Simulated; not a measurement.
# YOs2 (P6_3/mmc): electron–phonon coupling and resistivity, part 2 of 4

The plan: relax YOs2 (P6_3/mmc), check its phonons, and, if the lattice is stable, compute its Eliashberg function and ρ(T).

DFT PBEsol, scalar-relativistic, plane waves, PAW; PAW set soft_1.

So far. Step 2 (Relaxation): The largest force is now 8.6e-4 eV/Å and the largest stress component 0.0066 GPa. The relaxed cell has a = 5.242, c = 8.844 Å (conventional setting).

### Step 3. Tight relaxation

Phonons are second derivatives about the minimum, so the remaining forces must be small: the thresholds are tightened.

The input, input.yaml:

```yaml
crystal:
  lattice:
    - [5.2418208988, 0.0, 0.0]
    - [-2.6209104494, 4.5395500604, 0.0]
    - [0.0, 0.0, 8.8440792976]
  atoms:
    - { symbol: "Y", position: [0.3333333333, 0.6666666667, 0.4346999549] }
    - { symbol: "Y", position: [0.6666666667, 0.3333333333, 0.5653000451] }
    - { symbol: "Y", position: [0.6666666667, 0.3333333333, 0.9346999549] }
    - { symbol: "Y", position: [0.3333333333, 0.6666666667, 0.0653000451] }
    - { symbol: Os, position: [0.1709687697, 0.3419375394, 0.75] }
    - { symbol: Os, position: [0.1709687697, 0.8290312303, 0.75] }
    - { symbol: Os, position: [0.3419375394, 0.1709687697, 0.25] }
    - { symbol: Os, position: [0.8290312303, 0.6580624606, 0.25] }
    - { symbol: Os, position: [0.6580624606, 0.8290312303, 0.75] }
    - { symbol: Os, position: [0.0, 0.0, 0.0] }
    - { symbol: Os, position: [0.8290312303, 0.1709687697, 0.25] }
    - { symbol: Os, position: [0.0, 0.0, 0.5] }
kpoints:
  mp_grid: { grid: [6, 6, 3] }
hamiltonian:
  xc: pbesol
  pseudopotentials: { kind: paw, paw: { folder: soft_1 }, xc_functional: pbe }
scf:
  occupations: { method: methfessel_paxton, width: 0.2 }
output:
  forces: true
  stress: true
  eigenvalues: true
relax:
  adjacent_minimum: "off"
  f_tol: 0.001
  max_steps: 60
  cell: { stress_tol: 0.01 }
```

Launch:

```console
$ dft run input.yaml --threads 8 --pin off --max-ram 20480MiB --backend cpu --events-out ev --progress --plain --runs-dir out
```

Numbers of over 12 decimals in the logs are rounded to 6 here.

The log of the run:

```text
[the first part of the log is left out]
  atom  10  Os     0.00000000    -0.00000000     0.00000000
  atom  11  Os    -0.00042659     0.00024629     0.00000000
  atom  12  Os     0.00000000     0.00000000     0.00000000
  max |Σ_I F_I| component: 3.47e-18 eV/Å
--- Stress (GPa, compression-positive) ---
        0.001325      -0.000000       0.000000
        0.000000       0.001325       0.000000
        0.000000       0.000000       0.000593
  P = ⅓ Tr σ = 0.0011 GPa (0.011 kbar)
[...]
- { symbol: Y, position: [0.666667, 0.333333, 0.565174] }
    - { symbol: Y, position: [0.666667, 0.333333, 0.934826] }
    - { symbol: Y, position: [0.333333, 0.666667, 0.065174] }
    - { symbol: Os, position: [0.171251, 0.342502, 0.750000] }
    - { symbol: Os, position: [0.171251, 0.828749, 0.750000] }
    - { symbol: Os, position: [0.342502, 0.171251, 0.25] }
    - { symbol: Os, position: [0.828749, 0.657498, 0.25] }
    - { symbol: Os, position: [0.657498, 0.828749, 0.750000] }
    - { symbol: Os, position: [0, 0, 0] }
    - { symbol: Os, position: [0.828749, 0.171251, 0.25] }
    - { symbol: Os, position: [0, 0, 0.5] }
```

Run time: 13 s. Hardware: 8 threads of Arm Neoverse V2, shared host; peak memory 1.2 GiB.

Relaxation path:

| step | energy less that of the first step (eV) | largest force component (eV/Å) | pressure (GPa) | volume (Å³) |
| --- | --- | --- | --- | --- |
| 1 | 0.0000 | 0.0291 | 0.06 | 210.45 |
| 2 | -0.0007 | 0.0169 | -0.11 | 210.59 |
| 3 | -0.0008 | 0.0151 | 0.14 | 210.35 |
| 4 | -0.0009 | 0.0016 | -0.01 | 210.49 |
| 5 | -0.0009 | 0.0005 | 0.00 | 210.48 |
| 6 | -0.0009 | 0.0005 | 0.00 | 210.48 |

The log counts 1 steps on a newly chosen plane-wave basis, not all of them marked here; energy and pressure can jump at such steps.

| conventional cell, symmetrised | before | after | change |
| --- | --- | --- | --- |
| a (Å) | 5.242 | 5.250 | +0.1 % |
| b (Å) | 5.242 | 5.250 | +0.1 % |
| c (Å) | 8.844 | 8.819 | -0.3 % |
| volume (Å³/atom) | 17.54 | 17.54 | +0.0 % |

Final coordinates:

```
Y Os
1.0
     5.24963    0.00000    0.00000
    -2.62481    4.54631    0.00000
     0.00000    0.00000    8.81918
Y Os
4 8
Direct
  0.33333 0.66667 0.43483
  0.66667 0.33333 0.56517
  0.66667 0.33333 0.93483
  0.33333 0.66667 0.06517
  0.17125 0.34250 0.75000
  0.17125 0.82875 0.75000
  0.34250 0.17125 0.25000
  0.82875 0.65750 0.25000
  0.65750 0.82875 0.75000
  0.00000 0.00000 0.00000
  0.82875 0.17125 0.25000
  0.00000 0.00000 0.50000
```

This step gave:

```
pressure : 0.001081 GPa
```

The largest force is now 4.9e-4 eV/Å and the largest stress component 0.0013 GPa, small enough for phonons.

### Step 4. Lattice stability: q 2×2×1, k 4×4×2

Couplings are defined for a stable lattice alone, so phonons come first.

The input, input.yaml:

```yaml
crystal:
  lattice:
    - [5.2496272243, 0.0, 0.0]
    - [-2.6248136122, 4.5463105367, 0.0]
    - [0.0, 0.0, 8.8191827135]
  atoms:
    - { symbol: "Y", position: [0.3333333333, 0.6666666667, 0.4348264912] }
    - { symbol: "Y", position: [0.6666666667, 0.3333333333, 0.5651735088] }
    - { symbol: "Y", position: [0.6666666667, 0.3333333333, 0.9348264912] }
    - { symbol: "Y", position: [0.3333333333, 0.6666666667, 0.0651735088] }
    - { symbol: Os, position: [0.1712512459, 0.3425024919, 0.75] }
    - { symbol: Os, position: [0.1712512459, 0.8287487541, 0.75] }
    - { symbol: Os, position: [0.3425024919, 0.1712512459, 0.25] }
    - { symbol: Os, position: [0.8287487541, 0.6574975081, 0.25] }
    - { symbol: Os, position: [0.6574975081, 0.8287487541, 0.75] }
    - { symbol: Os, position: [0.0, 0.0, 0.0] }
    - { symbol: Os, position: [0.8287487541, 0.1712512459, 0.25] }
    - { symbol: Os, position: [0.0, 0.0, 0.5] }
kpoints:
  mp_grid: { grid: [4, 4, 2] }
hamiltonian:
  xc: pbesol
  pseudopotentials: { kind: paw, paw: { folder: soft_1 }, xc_functional: pbe }
scf:
  occupations: { method: methfessel_paxton, width: 0.2 }
output:
  eigenvalues: true
phonons:
  method: dfpt
  qmesh: [2, 2, 1]
  temperatures: { t_max: 1000, t_step: 50 }
  qpath:
    path:
      - [[0.0, 0.0, 0.0], [0.5, 0.0, 0.0], [0.33333333, 0.33333333, 0.0], [0.0, 0.0, 0.0], [0.0, 0.0, 0.5], [0.5, 0.0, 0.5], [0.33333333, 0.33333333, 0.5], [0.0, 0.0, 0.5]]
      - [[0.5, 0.0, 0.5], [0.5, 0.0, 0.0]]
      - [[0.33333333, 0.33333333, 0.5], [0.33333333, 0.33333333, 0.0]]
    npoints: 10
```

The log of the run:

```text
[...]
Crystal: 12 atoms, lattice volume = 210.482 Å³
Basis set: ecut = 420 eV, 4115 PW (Γ), exchange–correlation on 72×72×120 points (8 copies of the dense FFT grid, shifted against one another)
Bands: 104, of which v1, the nominal top of the filled ones, is band 86 counted from 1 (85 counted from 0)
Symmetry: 24 space group operations
k-points: 8 of 32
[...]
SCF iter   1: F=—  HF=-105215.059980 eV  |F-HF|=—  |Δ(HF+E_count)|=         —  Δρ=1.30e-1  dr2=8.55e1  ethr=3.10e-3  ⟨swp⟩=4.8  Hψ=2619  notcnv=0
[...]
SCF iter  12: F=-105202.342435 eV  HF=-105202.342435 eV  |F-HF|=2.91e-11  |Δ(HF+E_count)|=  7.28e-11  S|Δr|=    0.00e0  Δρ=1.62e-8  dr2=6.21e-13  ethr=1.00e-12  ⟨swp⟩=12.6  Hψ=3703  notcnv=0
SCF 1 converged in 12 iterations: F = -105202.342435 eV  dr2 = 6.21e-13
[...]
phonons: the bands overlap, so this run is a metal and interpolates without the dipole-dipole term. If the crystal is really an insulator or semiconductor, its LO-TO splitting is missing
NSCF: frozen V_eff on 8 k-points
[...]
DFPT response loops at q = (0, 0, 0) (fractional): preconditioner auto → Kerker (q_TF=auto, 2.638 Å⁻¹) (partly filled bands, converged f_vac=0.000); β = 1.00, the filter's whole step (`scf.mixing.beta` (0.50) is not read by the response loops under this deck's `scf.mixing.preconditioner`; to damp them name `kerker` or `kerker_dos`, under which they read `scf.mixing.beta`, and type it under 1.00, their step now; both keys bind the ground state too); Anderson in place of MSR1; while a model of the screening serves, it and β = 1 on shorter waves in the place of filter and β
[...]
SCF converged after 12 iterations
Stability not checked: this state was not tested for a lower state beside it, because cold or Methfessel-Paxton smearing, or corrected tetrahedra, fill the levels in a way that the test cannot read (fill_not_monotonic; see scf.lower_state_search)
Free energy (F): -105202.342435 eV
[...]
Internal energy: -105202.327907 eV  (E = F + TS)
E sigma→0 (E₀):  -105202.338803 eV
Entropy (-TS):   -0.014529 eV (-1.211 meV/atom)
Fermi energy:    19.351919 eV
[...]
--- Band table (eV; the first three rows and the last of 8) ---
  k-point 0: bands = [... 82 lower, 19.4007, 19.4257, 19.4843, 19.5267, 19.5267, 19.5731, 19.8168, 20.0045, ... 14 higher]
  k-point 1: bands = [... 82 lower, 19.4066, 19.4066, 19.4981, 19.4981, 19.7756, 19.7756, 19.7756, 19.7756, ... 14 higher]
  k-point 2: bands = [... 82 lower, 18.8524, 19.1476, 19.6034, 19.6498, 19.6788, 19.7731, 19.8216, 20.0052, ... 14 higher]
  k-point 7: bands = [... 82 lower, 18.4573, 18.4573, 18.7601, 18.7601, 19.2740, 19.2740, 19.6428, 19.6428, ... 14 higher]
--- Phonons (Γ-DFPT): 7 representative perturbations + reference (Σ response iterations 34) ---
  ASR residual: 2.831e-5 → 0.000e0 eV/Å²; symmetrization residual: 6.430e-6 eV/Å²
  ASR residual per site (eV/Å²): 2.83e-5 2.83e-5 2.83e-5 2.83e-5 2.53e-5 2.53e-5 2.53e-5 2.53e-5 2.53e-5 2.02e-5 2.53e-5 2.02e-5
  Γ frequencies (cm⁻¹): 0.00 0.00 0.00 62.10 62.10 72.52 72.52 81.86 81.86 107.78 107.78 108.06 108.06 113.09 116.84 124.15 124.15 131.44 135.39 142.21 144.56 144.56 149.59 149.59 152.05 175.18 175.18 177.53 181.43 181.43 184.25 185.35 203.46 203.46 216.17 218.16
--- Phonons (arbitrary-q DFPT): 2 irreducible q on the 2×2×1 mesh ---
  q = [0.0000, 0.0000, 0.0000] (star 1, of the zone-centre solve; hermiticity 9.10e-7, symmetrization 1.77e-10): -0.00 -0.00 0.00 62.10 62.10 72.52 72.52 81.86 81.86 107.78 107.78 108.06 108.06 113.09 116.84 124.15 124.15 131.44 135.39 142.21 144.56 144.56 149.59 149.59 152.05 175.18 175.18 177.53 181.43 181.43 184.25 185.35 203.46 203.46 216.17 218.16
  q = [0.0000, -0.5000, 0.0000] (star 3, 12 solved perturbations in 186 linear systems a pass and spin channel, the states on 14 of 32 k-point pairs; hermiticity 7.19e-7, symmetrization 4.91e-12): 62.66 71.11 74.67 78.60 81.24 94.43 99.77 100.86 101.17 104.32 109.29 111.11 114.67 118.82 120.47 121.38 125.20 126.19 130.10 131.99 132.46 151.93 152.37 154.58 158.25 164.85 170.73 173.74 183.85 190.10 193.72 195.27 199.19 207.06 211.13 214.26
  sum rule: each row above includes the acoustic sum rule's correction from the zone centre's row sums; it moved no ω² by more than (0.29 cm⁻¹)²
  mesh force constants: q→R imaginary residual 7.97e-18; ASR residual 2.831e-5 → 0.000e0 eV/Å²; symmetrization residual 2.487e-14 eV/Å²
  interpolated dispersion: 93 rows × 36 modes
  density of states and harmonic sums: on the 14×14×7 q-mesh, interpolated from the force constants of a 2×2×1 supercell (no non-analytic term)
  largest difference from the sums on the solved wave vectors: F 1.66e-1 eV, S 2.30e-4 and C_V 6.44e-5 eV/K
  zero-point energy: 0.302818 eV/cell   skipped modes (ω ≤ 0): 3   left out of the sums: 6.07e-5 of the cell's modes: C_V's classical limit lies that fraction below 3 k_B per atom; for a crystal, a wire or a layer, F and S can be off by more, and a phonons.interpolated_qmesh denser along its periods is the remedy for the sampling
```

It took 2.5 min on 8 threads; peak memory 5.4 GiB; 18 min of CPU time.

In the SCF lines HF is the Harris–Foulkes energy and dr2 the Hartree energy of the density residual, in eV; the loop may stop once dr2 is under the threshold and the program's other checks hold. Hψ counts applications of the Hamiltonian.

This step gave:

```yaml
zero_point_energy: 0.3028 eV/cell
share_of_imaginary_modes_in_the_plain_interpolation_between_solved_wavevectors: 0
highest_frequency_solved_or_plainly_interpolated: 218.6 cm⁻¹
debye_temperature_second_moment: 265 K
```

Solved on the 2×2×1 mesh alone; all other wavevectors are interpolated, and an axis with one point has no dispersion of its own. The phonon branches at the labelled points (cm⁻¹):

| point | branch 1 | branch 2 | branch 3 | branch 4 | branch 33 | branch 34 | branch 35 | branch 36 |
| --- | --- | --- | --- | --- | --- | --- | --- | --- |
| Γ | 0 | 0 | 0 | 62 | 204 | 204 | 216 | 218 |
| halfway | 36 | 42 | 67 | 79 | 199 | 206 | 216 | 218 |
| M | 63 | 71 | 75 | 79 | 199 | 207 | 211 | 214 |
| halfway | 69 | 74 | 81 | 85 | 201 | 205 | 211 | 213 |
| K | 78 | 79 | 79 | 91 | 202 | 203 | 211 | 211 |
| halfway | 42 | 49 | 74 | 80 | 199 | 204 | 216 | 218 |
| Γ | 0 | 0 | 0 | 62 | 204 | 204 | 216 | 218 |
| halfway | 22 | 22 | 47 | 56 | 202 | 202 | 215 | 216 |
| A | 41 | 41 | 41 | 41 | 197 | 197 | 214 | 214 |
| halfway | 60 | 60 | 68 | 68 | 202 | 202 | 212 | 212 |
| L | 77 | 77 | 89 | 89 | 204 | 204 | 208 | 208 |
| halfway | 81 | 81 | 91 | 91 | 203 | 203 | 208 | 208 |
| H | 89 | 89 | 91 | 91 | 204 | 204 | 206 | 206 |
| halfway | 65 | 65 | 71 | 71 | 204 | 204 | 211 | 211 |
| A | 41 | 41 | 41 | 41 | 197 | 197 | 214 | 214 |
| jump to L | 77 | 77 | 89 | 89 | 204 | 204 | 208 | 208 |
| halfway | 68 | 76 | 77 | 82 | 202 | 206 | 209 | 212 |
| M | 63 | 71 | 75 | 79 | 199 | 207 | 211 | 214 |
| jump to H | 89 | 89 | 91 | 91 | 204 | 204 | 206 | 206 |
| halfway | 82 | 82 | 83 | 93 | 203 | 203 | 209 | 209 |
| K | 78 | 79 | 79 | 91 | 202 | 203 | 211 | 211 |

Among the solved wavevectors the lowest mode, translations apart, is 62.1 cm⁻¹, so these are real on this k mesh.

[end of part 2 of 4]

[Logs are printed without paths, hosts, clocks, repeated set-up lines and the standing remarks that a program may print on its own settings, such as how far it seeks lower states.]

[Hosts, paths, dates, database ids (printed as entryN), source tags and the programs' standing remarks are cut or masked in the printed files.]
